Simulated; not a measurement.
Planning a run of the program on LaRhO3 (Pnma). The input:

```yaml
crystal:
  lattice:
    - [5.7005, 0.0, 0.0]
    - [0.0, 7.8968, 0.0]
    - [0.0, 0.0, 5.5242]
  atoms:
    - { symbol: La, position: [0.44296, 0.25, 0.51397] }
    - { symbol: La, position: [0.05704, 0.75, 0.01397] }
    - { symbol: La, position: [0.94296, 0.25, 0.98603] }
    - { symbol: La, position: [0.55704, 0.75, 0.48603] }
    - { symbol: Rh, position: [0.0, 0.0, 0.5] }
    - { symbol: Rh, position: [0.5, 0.0, 0.0] }
    - { symbol: Rh, position: [0.5, 0.5, 0.0] }
    - { symbol: Rh, position: [0.0, 0.5, 0.5] }
    - { symbol: O, position: [0.2022, 0.0475, 0.803] }
    - { symbol: O, position: [0.2978, 0.9525, 0.303] }
    - { symbol: O, position: [0.7022, 0.4525, 0.697] }
    - { symbol: O, position: [0.7978, 0.5475, 0.197] }
    - { symbol: O, position: [0.7978, 0.9525, 0.197] }
    - { symbol: O, position: [0.7022, 0.0475, 0.697] }
    - { symbol: O, position: [0.2978, 0.5475, 0.303] }
    - { symbol: O, position: [0.2022, 0.4525, 0.803] }
    - { symbol: O, position: [0.0204, 0.25, 0.4082] }
    - { symbol: O, position: [0.4796, 0.75, 0.9082] }
    - { symbol: O, position: [0.5204, 0.25, 0.0918] }
    - { symbol: O, position: [0.9796, 0.75, 0.5918] }
kpoints:
  mp_grid: { grid: [2, 2, 2] }
hamiltonian:
  xc: lda
scf:
  occupations: { method: fixed }
gw:
  n_empty_bands: 935
  ecut_chi: 140.0
  qp_bands: [v4, c4]
  qp_kpoints: band_edges
  screening: { model: contour_deformation }
```

```sh
dft run input.yaml --threads 24 --pin off --max-ram 82944MiB --backend cuda --events-out ev --progress --plain --runs-dir out --devices 1 --max-vram 78GiB
```

**Question.** Estimate wall time and host memory on 1 × NVIDIA GB200 (shared by 2 runs) with 24 threads of Arm Neoverse V2, shared host.

It took 15 s; on shared hardware allow 7.7 s to 31 s. Peak host memory was 3.2 GiB. The sizes that set the cost: 4875 plane waves a state, 8 irreducible k points, 1027 bands summed, 943 plane waves in the screening and 9 SCF cycles.

The screening grows as filled bands × empty bands × pairs of k points, times the square of the screening basis for the matrix.

[Paths, hosts, dates, memory and timing lines, banners, echoed tables and standing remarks are left out of the program output.]

[Logs are printed without paths, hosts, clocks, repeated set-up lines and the standing remarks that a program may print on its own settings, such as how far it seeks lower states.]

[Runs of the session that timed out or met a known fault of the program may be left out.]

[Cells called generated may have been cut or substituted from an entry of the Crystallography Open Database or the Materials Project.]

[Hosts, paths, dates, database ids (printed as entryN), source tags and the programs' standing remarks are cut or masked in the printed files.]
